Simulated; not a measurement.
# Charge state −1 of V_Be-P_C in Be2C (Fm-3m)

One charge state (−1) of a complex in Be2C (Fm-3m), run in a cell of 81 host atoms with 1 site emptied and P put on another atom's site.

Calculated with an electronic-structure code; plane-wave PAW DFT, PBE; relaxation and single points of a defect supercell at fixed charge in a uniform background.

**1. The starting structure**

The cell holds 80 atoms: 53 Be, 26 C and 1 P. Its edges and angles: a = 9.182 Å, b = 9.182 Å, c = 9.182 Å, α = 60.0°, β = 60.0°, γ = 60.0°. It derives from Be2C (space group Fm-3m). Nearest the centre at fractional (0.375, 0.542, 0.375): P50 at 0.94 Å, Be13 at 1.79 Å, Be37 at 1.79 Å, Be10 at 1.79 Å, Be49 at 2.36 Å, Be46 at 2.36 Å, Be23 at 2.36 Å, C44 at 2.36 Å. The cell carries charge −1.

Coordinates:

```xyz
80
Lattice="0.0000 6.4926 6.4926 6.4926 0.0000 6.4926 6.4926 6.4926 0.0000" Properties=species:S:1:pos:R:3 pbc="T T T"
Be    3.2463    3.2463    3.2463
Be    1.0821    1.0821    1.0821
C     0.0000    0.0000    0.0000
Be    5.4105    5.4105    3.2463
Be    3.2463    3.2463    1.0821
C     2.1642    2.1642    0.0000
Be    7.5747    7.5747    3.2463
Be    5.4105    5.4105    1.0821
C     4.3284    4.3284    0.0000
Be    5.4105    3.2463    5.4105
Be    3.2463    1.0821    3.2463
C     2.1642    0.0000    2.1642
Be    7.5747    5.4105    5.4105
Be    5.4105    3.2463    3.2463
C     4.3284    2.1642    2.1642
Be    9.7389    7.5747    5.4105
Be    7.5747    5.4105    3.2463
C     6.4926    4.3284    2.1642
Be    7.5747    3.2463    7.5747
Be    5.4105    1.0821    5.4105
C     4.3284    0.0000    4.3284
Be    9.7389    5.4105    7.5747
Be    7.5747    3.2463    5.4105
C     6.4926    2.1642    4.3284
Be   11.9031    7.5747    7.5747
Be    9.7389    5.4105    5.4105
C     8.6568    4.3284    4.3284
Be    3.2463    5.4105    5.4105
Be    1.0821    3.2463    3.2463
C     0.0000    2.1642    2.1642
Be    5.4105    7.5747    5.4105
Be    3.2463    5.4105    3.2463
C     2.1642    4.3284    2.1642
Be    7.5747    9.7389    5.4105
Be    5.4105    7.5747    3.2463
C     4.3284    6.4926    2.1642
Be    5.4105    5.4105    7.5747
Be    3.2463    3.2463    5.4105
C     2.1642    2.1642    4.3284
Be    7.5747    7.5747    7.5747
C     4.3284    4.3284    4.3284
Be    9.7389    9.7389    7.5747
Be    7.5747    7.5747    5.4105
C     6.4926    6.4926    4.3284
Be    7.5747    5.4105    9.7389
Be    5.4105    3.2463    7.5747
C     4.3284    2.1642    6.4926
Be    9.7389    7.5747    9.7389
Be    7.5747    5.4105    7.5747
P     6.4926    4.3284    6.4926
Be   11.9031    9.7389    9.7389
Be    9.7389    7.5747    7.5747
C     8.6568    6.4926    6.4926
Be    3.2463    7.5747    7.5747
Be    1.0821    5.4105    5.4105
C     0.0000    4.3284    4.3284
Be    5.4105    9.7389    7.5747
Be    3.2463    7.5747    5.4105
C     2.1642    6.4926    4.3284
Be    7.5747   11.9031    7.5747
Be    5.4105    9.7389    5.4105
C     4.3284    8.6568    4.3284
Be    5.4105    7.5747    9.7389
Be    3.2463    5.4105    7.5747
C     2.1642    4.3284    6.4926
Be    7.5747    9.7389    9.7389
Be    5.4105    7.5747    7.5747
C     4.3284    6.4926    6.4926
Be    9.7389   11.9031    9.7389
Be    7.5747    9.7389    7.5747
C     6.4926    8.6568    6.4926
Be    7.5747    7.5747   11.9031
Be    5.4105    5.4105    9.7389
C     4.3284    4.3284    8.6568
Be    9.7389    9.7389   11.9031
Be    7.5747    7.5747    9.7389
C     6.4926    6.4926    8.6568
Be   11.9031   11.9031   11.9031
Be    9.7389    9.7389    9.7389
C     8.6568    8.6568    8.6568
```

Known beforehand: the electronic dielectric constant, 6.98, and the static one, 14.93, computed on the host (DFPT, PBE).

The cell's shortest repeat is 9.2 Å.

Spin is on, and the cell's moment is fixed at 2 μB.

**2. Relaxation, PBE**

Random displacements of about 0.05 Å break the site symmetry at the start, so that the relaxation can reach a distorted minimum if there is one. Forces are taken at the zone centre alone. The cell holds 1 electron more than the neutral one, with a uniform background that keeps it neutral on the whole. The moment is locked at 2 μB to get this spin state; other moments, where tried, are runs of their own.

qm1_M2.relax/input.yaml reads:

```yaml
crystal:
  lattice:
    - [0.0, 2.16419706, 2.16419706]
    - [2.16419706, 0.0, 2.16419706]
    - [2.16419706, 2.16419706, 0.0]
  atoms:
    - { symbol: Be, position: [0.75, 0.75, 0.75] }
    - { symbol: Be, position: [0.25, 0.25, 0.25] }
    - { symbol: C, position: [0.0, 0.0, 0.0] }
  supercell: [3, 3, 3]
  defects: [{ vacancy: 40 }, { substitution: { at: 50, symbol: P } }]
total_charge: -1
basis:
  ecutwfc: 420
  xc_grid: 2
hamiltonian:
  xc: pbe
kpoints:
  mp_grid: { grid: [1, 1, 1] }
magnetization:
  spin_polarized: true
  initial_magnetization: 2
  spin_locking: { lock_magnetization: hard }
scf:
  occupations: { method: fixed }
  max_iter: 60
output:
  forces: true
  charged_corrections:
    epsilon: 6.98
    static_epsilon: 14.93
    defect_position: [0.375, 0.541667, 0.375]
relax:
  f_tol: 0.02
  max_steps: 80
  random_displacement: { amplitude: 0.05, seed: 9411 }
checkpoint:
  write: "../qm1_M2.relax.run"
  compress: false
  write_wavefunctions: true
  write_every: 100000
```

Started as:

```
dft run input.yaml --threads 2 --pin off --max-ram 3768MiB --backend cpu --events-out ev --progress --plain --runs-dir out
```

Numbers of over 12 decimals in the logs are rounded to 6 here.

The log of the run:

```text
[... repeated set-up lines and file paths are left out, and long positions are rounded to six places ...]
Engine: dft, aarch64-unknown-linux-gnu
Pseudopotentials: kind: paw
Pseudopotential: Be, paw, valence charge 2, recommended cutoff 420 eV (normal), Be.paw
Pseudopotential: C, paw, valence charge 4, recommended cutoff 420 eV (normal), C.paw
Pseudopotential: P, paw, valence charge 5, recommended cutoff 420 eV (normal), P.paw
Functional definition: PBE
  parameter kappa = 0.804
  parameter beta = 0.066725
  exchange = pbe_x(kappa = kappa, mu = beta*pi^2/3)
  correlation = pbe_c(beta = beta)
Crystal: 80 atoms, lattice volume = 547.374 Å³
Basis set: ecut = 420 eV, 10777 PW (Γ), exchange–correlation on 128×128×128 points (8 copies of the dense FFT grid, shifted against one another)
Bands: 189, of which v1, the nominal top of the filled ones, is band 108 counted from 1 (107 counted from 0)
Symmetry: 1 space group operations
k-points: 1
Non-local potential: Be, projectors of the file, l = 0: 2, l = 1: 2, l = 2: 1
Non-local potential: C, projectors of the file, l = 0: 2, l = 1: 2, l = 2: 1
Non-local potential: P, projectors of the file, l = 0: 2, l = 1: 2, l = 2: 2
PAW form: soft (Blöchl's): semilocal exchange-correlation on the pseudo side does not see the compensation charge
PAW one-centre angular grid: Be, 110 points (default); XC on 64 Gauss nodes
PAW one-centre angular grid: C, 110 points (default); XC on 64 Gauss nodes
PAW one-centre angular grid: P, 110 points (default); XC on 64 Gauss nodes
Initial density: superposition of atomic densities (chi_scale 0.1, normalization cell, long waves kept (reshape's long-wave potential 0.18 eV rms))
Starting moments: Σ|m| = 2 μB on 80 of 80 sites
Initial wavefunctions: pseudopotential atomic-orbital guess
Functional: x = pbe(κ = 0.804, μ = 0.219515), c = pbe(β = 0.066725)
SCF iter   1: F=—  HF=-12209.369779 eV  |F-HF|=—  |Δ(HF+E_count)|=         —  Δρ=5.20e-2 (↑5.20e-2 ↓5.04e-2)  dr2=7.63e1  dr2_m=5.74e-2  M=2.000 μB ∫|m|=2.001 μB  β_m=0.30  ethr=3.10e-3  ⟨swp⟩=5.0  Hψ=1436  notcnv=0  defer=152
preconditioner: auto → Resta (q_TF=auto, 2.337 Å⁻¹)  ε∞=3.7  [insulator: Δε(μ)=0.074 eV  Ē_g=14.236 eV  n_scr=112 (ndim 8)  ℏωp=23.3 eV  f_vac=0.000  ε∞_Penn≈3.7]
spin=Collinear: Resta preconditioning applied to the charge; magnetization (m = ρ↑ − ρ↓) channel mixes plain (no charge-response kernel on spin).
SCF iter   2: F=—  HF=-12192.811073 eV  |F-HF|=—  |Δ(HF+E_count)|=    1.66e1  Δρ=2.95e-2 (↑2.95e-2 ↓2.87e-2)  dr2=2.50e1  dr2_m=2.55e-2  M=2.000 μB ∫|m|=2.008 μB  β_m=0.49  ethr=3.10e-3  ⟨swp⟩=2.0  Hψ=606  notcnv=0  defer=153
SCF iter   3: F=—  HF=-12185.364533 eV  |F-HF|=—  |Δ(HF+E_count)|=    7.45e0  Δρ=8.22e-3 (↑7.87e-3 ↓8.22e-3)  dr2=1.20e0  dr2_m=2.59e-3  M=2.000 μB ∫|m|=2.066 μB  β_m=0.74  ethr=3.10e-3  ⟨swp⟩=3.0  Hψ=467  notcnv=0  defer=155
SCF iter   4: F=—  HF=-12185.251835 eV  |F-HF|=—  |Δ(HF+E_count)|=   1.13e-1  Δρ=1.42e-3 (↑1.24e-3 ↓1.42e-3)  dr2=5.61e-2  dr2_m=6.29e-4  M=2.000 μB ∫|m|=2.124 μB  β_m=0.73  ethr=5.57e-4  ⟨swp⟩=2.0  Hψ=398  notcnv=0  defer=158
SCF iter   5: F=—  HF=-12185.253312 eV  |F-HF|=—  |Δ(HF+E_count)|=   1.48e-3  Δρ=5.25e-4 (↑4.19e-4 ↓5.25e-4)  dr2=5.44e-3  dr2_m=1.01e-4  M=2.000 μB ∫|m|=2.130 μB  β_m=0.76  ethr=2.60e-5  ⟨swp⟩=3.0  Hψ=404  notcnv=0  defer=158
SCF iter   6: F=—  HF=-12185.255047 eV  |F-HF|=—  |Δ(HF+E_count)|=   1.73e-3  Δρ=2.64e-4 (↑1.72e-4 ↓2.64e-4)  dr2=1.25e-3  dr2_m=4.00e-5  M=2.000 μB ∫|m|=2.134 μB  β_m=0.73  ethr=2.52e-6  ⟨swp⟩=2.0  Hψ=550  notcnv=0  defer=158
SCF iter   7: F=—  HF=-12185.255127 eV  |F-HF|=—  |Δ(HF+E_count)|=   8.03e-5  Δρ=6.24e-5 (↑5.95e-5 ↓6.24e-5)  dr2=6.65e-5  dr2_m=1.69e-6  M=2.000 μB ∫|m|=2.134 μB  β_m=0.76  ethr=5.78e-7  ⟨swp⟩=2.0  Hψ=416  notcnv=0  defer=158
SCF iter   8: F=—  HF=-12185.255162 eV  |F-HF|=—  |Δ(HF+E_count)|=   3.52e-5  Δρ=1.95e-5 (↑1.95e-5 ↓1.82e-5)  dr2=7.43e-6  dr2_m=2.39e-7  M=2.000 μB ∫|m|=2.134 μB  β_m=0.77  ethr=4.63e-9  ⟨swp⟩=4.5  Hψ=944  notcnv=0
SCF iter   9: F=—  HF=-12185.255165 eV  |F-HF|=—  |Δ(HF+E_count)|=   2.60e-6  Δρ=9.09e-6 (↑9.09e-6 ↓5.57e-6)  dr2=1.21e-6  dr2_m=8.89e-8  M=2.000 μB ∫|m|=2.134 μB  β_m=0.82  ethr=3.44e-9  ⟨swp⟩=3.5  Hψ=791  notcnv=0
SCF iter  10: F=—  HF=-12185.255165 eV  |F-HF|=—  |Δ(HF+E_count)|=   3.95e-7  Δρ=4.70e-6 (↑4.70e-6 ↓2.08e-6)  dr2=2.87e-7  dr2_m=2.73e-8  M=2.000 μB ∫|m|=2.134 μB  β_m=0.91  ethr=5.60e-10  ⟨swp⟩=2.5  Hψ=680  notcnv=0
SCF iter  11: F=-12185.255165 eV  HF=-12185.255165 eV  |F-HF|=4.66e-8  |Δ(HF+E_count)|=   1.00e-7  Δρ=2.10e-6 (↑2.10e-6 ↓1.68e-6)  dr2=9.25e-8  dr2_m=5.16e-9  M=2.000 μB ∫|m|=2.134 μB  ethr=1.33e-10  ⟨swp⟩=2.0  Hψ=602  notcnv=0
SCF 1 converged in 11 iterations: F = -12185.255165 eV  dr2 = 9.25e-8
  greatest PAW one-centre occupation: 0.810 electrons in one spin orbital (limit 2), on the P atom at site 49 (counted from 0), in its partial waves of l = 0
relax step   1: F+E_penalty+E_count = -12185.25516518 eV  Δ(F+E_penalty+E_count) = +0.000e0 eV  max|allowed force component| = 3.397e0 eV/Å  Δτ_max = 0.0000 Å  (11 SCF iters, dr2 threshold 1.00e-5 eV, accepted)
[... the SCF cycles and remarks between the steps are left out from here to the last step ...]
relax step   2: F+E_penalty+E_count = -12188.11702429 eV  Δ(F+E_penalty+E_count) = -2.862e0 eV  max|allowed force component| = 1.787e0 eV/Å  Δτ_max = 0.1223 Å  (6 SCF iters, dr2 threshold 1.00e-4 eV, accepted)
relax step   3: F+E_penalty+E_count = -12189.38082380 eV  Δ(F+E_penalty+E_count) = -1.264e0 eV  max|allowed force component| = 4.345e-1 eV/Å  Δτ_max = 0.2000 Å  (8 SCF iters, dr2 threshold 1.00e-4 eV, accepted)
relax step   4: F+E_penalty+E_count = -12189.19748002 eV  Δ(F+E_penalty+E_count) = +1.833e-1 eV  max|allowed force component| = 6.386e-1 eV/Å  Δτ_max = 0.0623 Å  (7 SCF iters, dr2 threshold 1.18e-5 eV, rejected (line search))
relax step   5: F+E_penalty+E_count = -12189.49366697 eV  Δ(F+E_penalty+E_count) = -1.128e-1 eV  max|allowed force component| = 1.945e-1 eV/Å  Δτ_max = 0.0308 Å  (9 SCF iters, accepted)
relax step   6: F+E_penalty+E_count = -12189.30318465 eV  Δ(F+E_penalty+E_count) = +1.905e-1 eV  max|allowed force component| = 6.857e-1 eV/Å  Δτ_max = 0.1000 Å  (8 SCF iters, dr2 threshold 2.36e-6 eV, rejected (line search))
relax step   7: F+E_penalty+E_count = -12189.53602380 eV  Δ(F+E_penalty+E_count) = -4.236e-2 eV  max|allowed force component| = 7.955e-2 eV/Å  Δτ_max = 0.0364 Å  (9 SCF iters, accepted)
relax step   8: F+E_penalty+E_count = -12189.54144933 eV  Δ(F+E_penalty+E_count) = -5.426e-3 eV  max|allowed force component| = 1.385e-1 eV/Å  Δτ_max = 0.0280 Å  (8 SCF iters, dr2 threshold 1.06e-6 eV, accepted)
relax step   9: F+E_penalty+E_count = -12189.55050900 eV  Δ(F+E_penalty+E_count) = -9.060e-3 eV  max|allowed force component| = 5.395e-2 eV/Å  Δτ_max = 0.0113 Å  (6 SCF iters, dr2 threshold 3.21e-6 eV, accepted)
relax step  10: F+E_penalty+E_count = -12189.52580768 eV  Δ(F+E_penalty+E_count) = +2.470e-2 eV  max|allowed force component| = 2.152e-1 eV/Å  Δτ_max = 0.0353 Å  (8 SCF iters, dr2 threshold 4.42e-7 eV, rejected (line search))
relax step  11: F+E_penalty+E_count = -12189.55406790 eV  Δ(F+E_penalty+E_count) = -3.559e-3 eV  max|allowed force component| = 1.643e-2 eV/Å  Δτ_max = 0.0114 Å  (9 SCF iters, accepted)
SCF iter   1: F=—  HF=-12189.554106 eV  |F-HF|=—  |Δ(HF+E_count)|=         —  Δρ=1.71e-4 (↑1.71e-4 ↓1.68e-4)  dr2=1.10e-3  dr2_m=2.40e-5  M=2.000 μB ∫|m|=2.115 μB  β_m=0.30  ethr=2.99e-6  ⟨swp⟩=4.0  Hψ=706  notcnv=0  defer=158
SCF iter   2: F=—  HF=-12189.553953 eV  |F-HF|=—  |Δ(HF+E_count)|=   1.53e-4  Δρ=1.17e-4 (↑1.17e-4 ↓1.14e-4)  dr2=4.26e-4  dr2_m=1.43e-5  M=2.000 μB ∫|m|=2.115 μB  β_m=0.56  ethr=5.07e-7  ⟨swp⟩=1.0  Hψ=394  notcnv=0  defer=150
SCF iter   3: F=—  HF=-12189.553871 eV  |F-HF|=—  |Δ(HF+E_count)|=   8.21e-5  Δρ=2.81e-5 (↑2.81e-5 ↓2.38e-5)  dr2=1.27e-5  dr2_m=1.44e-6  M=2.000 μB ∫|m|=2.115 μB  β_m=0.71  ethr=1.97e-7  ⟨swp⟩=2.0  Hψ=390  notcnv=0  defer=150
SCF iter   4: F=—  HF=-12189.554269 eV  |F-HF|=—  |Δ(HF+E_count)|=   3.98e-4  Δρ=9.24e-6 (↑9.24e-6 ↓7.06e-6)  dr2=1.08e-6  dr2_m=1.32e-7  M=2.000 μB ∫|m|=2.115 μB  β_m=0.76  ethr=5.90e-9  ⟨swp⟩=2.0  Hψ=443  notcnv=0  defer=150
iter 5 did not close the SCF: its close was put off for a magnetic moment that had not settled (scf_convergence_deferred on its scf_iter line)
SCF iter   5: F=-12189.554269 eV  HF=-12189.554269 eV  |F-HF|=2.31e-8  |Δ(HF+E_count)|=   3.03e-7  Δρ=2.49e-6 (↑2.49e-6 ↓2.47e-6)  dr2=8.63e-8  dr2_m=1.20e-8  M=2.000 μB ∫|m|=2.115 μB  β_m=0.88  ethr=4.63e-11  ⟨swp⟩=2.0  Hψ=1046  notcnv=0
iter 6 did not close the SCF: its close was put off for a magnetic moment that had not settled (scf_convergence_deferred on its scf_iter line)
SCF iter   6: F=-12189.554269 eV  HF=-12189.554269 eV  |F-HF|=3.40e-9  |Δ(HF+E_count)|=   5.36e-8  Δρ=7.51e-7 (↑5.61e-7 ↓7.51e-7)  dr2=8.94e-9  dr2_m=5.52e-10  M=2.000 μB ∫|m|=2.115 μB  β_m=0.90  ethr=3.99e-11  ⟨swp⟩=1.0  Hψ=830  notcnv=0
SCF iter   7: F=-12189.554269 eV  HF=-12189.554269 eV  |F-HF|=1.12e-9  |Δ(HF+E_count)|=   1.34e-9  Δρ=2.60e-7 (↑2.15e-7 ↓2.60e-7)  dr2=1.62e-9  dr2_m=3.69e-11  M=2.000 μB ∫|m|=2.115 μB  ethr=4.14e-12  ⟨swp⟩=1.0  Hψ=825  notcnv=0
SCF 12 converged in 7 iterations: F = -12189.554269 eV  dr2 = 1.62e-9
relax step  12: F+E_penalty+E_count = -12189.55426920 eV  Δ(F+E_penalty+E_count) = -2.013e-4 eV  max|allowed force component| = 1.378e-2 eV/Å  Δτ_max = 0.0027 Å  (7 SCF iters, accepted)
NSCF: frozen V_eff on 1 k-points
the band table was solved once a step of the walk had ended and its energy, with any forces and stress, was formed, with the checks that follow a solve (2216 applications of the Hamiltonian). They found nothing against the state; [...]
SCF converged after 7 iterations
Stability checked in part: among states of this total moment the steps that led to this state did not find it unstable. No probe was made; neither looks for a lower state of another moment (fixed_total_moment; see scf.lower_state_search)
Magnetization: 2.0000 μB (109.0000 up, 107.0000 down)
Absolute magnetization: 2.1189 μB (∫|ρ↑−ρ↓|, with the PAW one-centre terms)
Spin contamination: 0.0018 ħ² per cell (⟨S²⟩ above its minimum at these occupations)
Per-site moments (μB) at R_I (Å): [(0.0027145, 0.722319), (0.00447759, 0.766038), (0.015218, 0.766038), [... 77 left out ...]
Free energy (F): -12189.554269 eV
Harris-Foulkes:  -12189.554269 eV  (|F-HF|=1.12e-9)
Internal energy: -12189.554269 eV  (E = F + TS)
E sigma→0 (E₀):  -12189.554269 eV
Fermi energy:    10.826730 (↑ 11.770669, ↓ 9.789418) eV
--- Per-component energies (eV) ---
  E_band       = 715.483171
  E_kinetic    = 3682.686724
  E_local      = -2383.192410  (includes V_loc(G=0)·N_el)
  E_nonlocal   = 955.146035
  E_hartree    = 757.711960
  E_xc         = -2421.445996
  E_vxc        = -2794.749369  (∫ρ·V_xc dr)
  E_paw        = -6310.382756  (= ΣΔE_a)
  E_vpaw       = -259.831886  (= ΣTr[D̂ρ^β])
  E_aug_tail   = 0.000193  (compensation charges beyond the density's cutoff)
  E_ewald      = -6470.078020
  E_smearing   = -0.000000  (= −TS)
  E_closure    = 0.000000  (closes the sum)
  E_deformation_potential = -19.594535  (in the stress; not in F)
  Σ components = -12189.554269   (vs F -12189.554269, Δ=0.00e0)
--- Forces (eV/Å), atoms counted from 1 ---
  atom   1  Be    -0.00081810     0.00189812    -0.00422855
  atom   2  Be     0.00011994    -0.00198560     0.00225315
  [... 7 atoms left out ...]
  atom  10  Be    -0.00203464    -0.00722054     0.00066547
  [... 2 atoms left out ...]
  atom  13  Be     0.00580288     0.00355253     0.00166944
  [... 9 atoms left out ...]
  atom  23  Be     0.00329529    -0.00600540     0.00306200
  [... 13 atoms left out ...]
  atom  37  Be     0.00038787     0.00278381     0.00396578
  [... 3 atoms left out ...]
  atom  41  C      0.00236295     0.00351726     0.00452503
  [... 2 atoms left out ...]
  atom  44  C     -0.00708759     0.00068264    -0.00305409
  [... 1 atom left out ...]
  atom  46  Be     0.00217399    -0.00731412     0.00180252
  [... 2 atoms left out ...]
  atom  49  Be    -0.00500567    -0.00880795    -0.00589104
  atom  50  P     -0.00142554     0.00047313     0.00242616
  [... 17 atoms left out ...]
  atom  68  C     -0.00283211     0.00003768    -0.01171483
  [... 12 atoms left out ...]
  max |Σ_I F_I| component: 7.97e-6 eV/Å
--- Charged-cell corrections in eV (Makov–Payne, q = -1.000 e, ε = 14.930) ---
  F (periodic)     = -12189.554269  (uncorrected; the corrections below are reported, never added to it)
  E_corr1          = +0.170271  (monopole, q²α_M/2εL)
  F Makov-Payne    = -12189.383998  (F + E_corr1; no measured alignment; for a localised charge, not one spread in a band: unchecked)
  no potential alignment in this run, which stands beside a crystal: run the host's input off dft write-host-input, and read the two finished runs by dft place-levels (neither reads a slab, a wire or a sheet, whose cell leaves a vacuum)
--- Band table (eV) ---
  k-point 0 ↑: bands = ["-5.4445", "-3.8294", "-3.8120", "-3.8073", [... 181 left out ...] "19.9050", "19.9810", "20.0034", "20.0200"]
  k-point 0 ↓: bands = ["-5.3881", "-3.7674", "-3.7591", "-3.7538", [... 181 left out ...] "19.9548", "20.0355", "20.0495", "20.0557"]
--- Relaxed structure (12 steps of the walk, 9 accepted, 0 SCFs on fresh bases) ---
  F+E_penalty+E_count = -12189.55426920 eV   max|allowed force component| = 1.378e-2 eV/Å
  atoms:
    - { symbol: Be, position: [0.250965, 0.248787, 0.248324] }
    - { symbol: Be, position: [0.082713, 0.081811, 0.082977] }
    [... 7 atoms left out ...]
    - { symbol: Be, position: [0.247001, 0.568176, 0.244348] }
    [... 2 atoms left out ...]
    - { symbol: Be, position: [0.246128, 0.567265, 0.608172] }
    [... 9 atoms left out ...]
    - { symbol: Be, position: [0.063386, 0.755108, 0.423490] }
    [... 13 atoms left out ...]
    - { symbol: Be, position: [0.610787, 0.568707, 0.242840] }
    [... 3 atoms left out ...]
    - { symbol: C, position: [0.327196, 0.327905, 0.326538] }
    [... 2 atoms left out ...]
    - { symbol: C, position: [0.326542, 0.328205, 0.684593] }
    [... 1 atom left out ...]
    - { symbol: Be, position: [0.421612, 0.755419, 0.064753] }
    [... 2 atoms left out ...]
    - { symbol: Be, position: [0.424598, 0.756264, 0.426351] }
    - { symbol: P, position: [0.338878, 0.652598, 0.338210] }
    [... 17 atoms left out ...]
    - { symbol: C, position: [0.684026, 0.329222, 0.325990] }
    [... 12 atoms left out ...]
```

Wall time 2.3 min (2 threads of Arm Neoverse V1, shared host); peak memory 0.97 GiB; 4.4 min of CPU time.

Relaxation path:

```csv
step,energy less that of the first step (eV),largest force component (eV/Å)
1,0.0000,3.3968
2,-2.8619,1.7871
3,-4.1257,0.4345
4,-3.9423,0.6386
5,-4.2385,0.1945
6,-4.0480,0.6857
7,-4.2809,0.0795
8,-4.2863,0.1385
9,-4.2953,0.0539
10,-4.2706,0.2152
11,-4.2989,0.0164
12,-4.2991,0.0138
```

Relaxation steps 4, 6, 10 were tried and not accepted.

The atoms that moved most (Å, from the sites as typed, ahead of the random displacement, the mean shift of all atoms taken out):

```csv
atom,dx,dy,dz,length
Be37,-0.139,0.133,0.082,0.209
Be13,0.059,0.137,-0.131,0.199
Be4,0.002,0.002,0.189,0.189
Be10,-0.133,-0.055,-0.120,0.187
Be49,0.106,0.116,0.090,0.181
Be28,0.161,0.001,0.006,0.161
Be31,-0.002,-0.157,0.001,0.157
Be23,0.080,-0.084,-0.098,0.152
```

The largest force component ends at 0.0138 eV/Å, within the tolerance of 0.02 eV/Å. The energy fell by 4.30 eV, counted from the randomly displaced start.

The atoms nearest to the centre after the run:

```csv
atom,distance (Å)
P50,0.832
Be10,1.927
Be13,1.932
Be37,1.957
C68,2.475
C44,2.481
C41,2.485
Be46,2.486
Be23,2.493
Be49,2.521
```

(Part 1 of 2 ends here.)

[Logs are printed without paths, hosts, clocks, repeated set-up lines and the standing remarks that a program may print on its own settings, such as how far it seeks lower states.]

[Hosts, paths, dates, database ids (printed as entryN), source tags and the programs' standing remarks are cut or masked in the printed files.]

[A defect's name tells the site on which it was built; relaxed atoms can leave that site.]

[For some hosts the program warned that the k-mesh of the response run may be too coarse for force constants and the static dielectric constant; such warnings are not shown here.]
